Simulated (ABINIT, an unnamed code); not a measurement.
## Au (Gold): heat capacity C_V against temperature, fitted and tested on a withheld row

The database entry behind the starting cell differs from later determinations by our own check (0.1 to 0.3 % short, probably kX units), so it need not match the best structure at ambient conditions.

System: Au (Gold), 1 Au in the cell, space group Fm-3m. Cell as run: a = 2.938, b = 2.938, c = 2.938 Å, angles 60.0, 60.0, 60.0°, 1 atoms.

Method: DFT PBE, scalar-relativistic, plane waves, PseudoDojo norm-conserving pseudopotentials (ABINIT 10.8.3). Settings shared by all rows: cutoff 32 Ha, 12×12×12 k-mesh, nonlocal form Legendre, Gaussian occupations, smearing width 0.01 Ha, 4×4×4 q-mesh, DOS mesh 19×19×19. The electron-phonon coupling of Au (Gold) is weak, λ = 0.20 with ω_log = 112 K; the meshes were not tested. The base run prints -1.6 GPa, mostly the error of a finite basis; the relaxation, with a smoothed and higher cutoff, had brought the cell to rest. An error of this size shows a cutoff that is short for these files. λ is 0.20 by tetrahedra on the dense mesh and 0.20 by the unnamed code's sums without a broadening; neither is converged in the meshes. These are harmonic frequencies at zero temperature: anharmonic shifts and linewidths and thermal expansion are left out. Spin-orbit coupling is left out, which can matter for the heavy elements here. The cutoff lies under the value recommended for these files.

Harmonic thermodynamic functions per atom, summed over the density of states scaled to three modes an atom; melting is ignored.

The table, with one value held back:

```tsv
temperature (K)	heat capacity C_V (J/mol-atom/K)
0	0.00
50	16.40
100	22.16
200	?
300	24.60
400	24.75
500	24.82
600	24.86
700	24.88
800	24.90
900	24.90
1000	24.91
```

Fit the rows given and predict the heat capacity C_V at temperature = 200 K.

**Law.** At high temperature the harmonic heat capacity approaches 3R as C_V = 3R (1 − Θ²/20T² + b/T⁴), a parabola in 1/T², with Θ the second-moment Debye temperature. Only rows above 0.85 × 3R are used. In symbols, C_V = c0 + c1 w + c2 w², w = 10⁴/T², with heat capacity C_V in J/mol-atom/K.

**Fit.** Least squares on 9 rows gives c0 = 24.9436, c1 = -3.1212 and c2 = 0.33759.

```tsv
temperature (K)	w	computed	fit	computed − fit
100	1	22.16	22.160	0.000
300	0.11111	24.60	24.601	-0.001
400	0.0625	24.75	24.750	0.000
500	0.04	24.82	24.819	0.001
600	0.027778	24.86	24.857	0.003
700	0.020408	24.88	24.880	0.000
800	0.015625	24.90	24.895	0.005
900	0.012346	24.90	24.905	-0.005
1000	0.01	24.91	24.912	-0.002
```

The intercept, 24.94, stands against 3R = 24.94 J/(mol K). From the linear term, Θ = √(−20 × 10⁴ c1 / c0) = 158 K.

**Prediction.** At temperature = 200 K, w = 0.25, so the law predicts 24.184 J/mol-atom/K. The computed value is 24.19 J/mol-atom/K, within one unit of its last digit of the prediction. The row lies between fitted rows, so this is an interpolation. The miss is of the size of the rounding of the printed values.

Wall times in the study that this comes from, which may hold more runs than are used here (ABINIT, PBE, Au, 1 atom, k-mesh 12×12×12, cutoff 32 Ha), on shared hosts:

| run | q-mesh | hardware | wall time |
| --- | --- | --- | --- |
| single point | – | 8 MPI ranks of Intel Xeon Platinum 8581C at 2.30GHz (Emerald Rapids) | 5 s |
| phonons by linear response | 4×4×4 | 8 MPI ranks of Intel Xeon Platinum 8581C at 2.30GHz (Emerald Rapids) | 16 min |
| phonon density of states | 4×4×4 | 1 thread of Intel Xeon Platinum 8581C at 2.30GHz (Emerald Rapids) | 0.7 s |

Each time is that of one step. Some steps read the files of earlier runs, which need not all be listed here.

[Host names and launcher messages were left out of these logs when they were recorded.]

[Logs are printed without paths, hosts, clocks, repeated set-up lines and the standing remarks that a program may print on its own settings, such as how far it seeks lower states.]

[Hosts, paths, dates, database ids (printed as entryN), source tags and the programs' standing remarks are cut or masked in the printed files.]
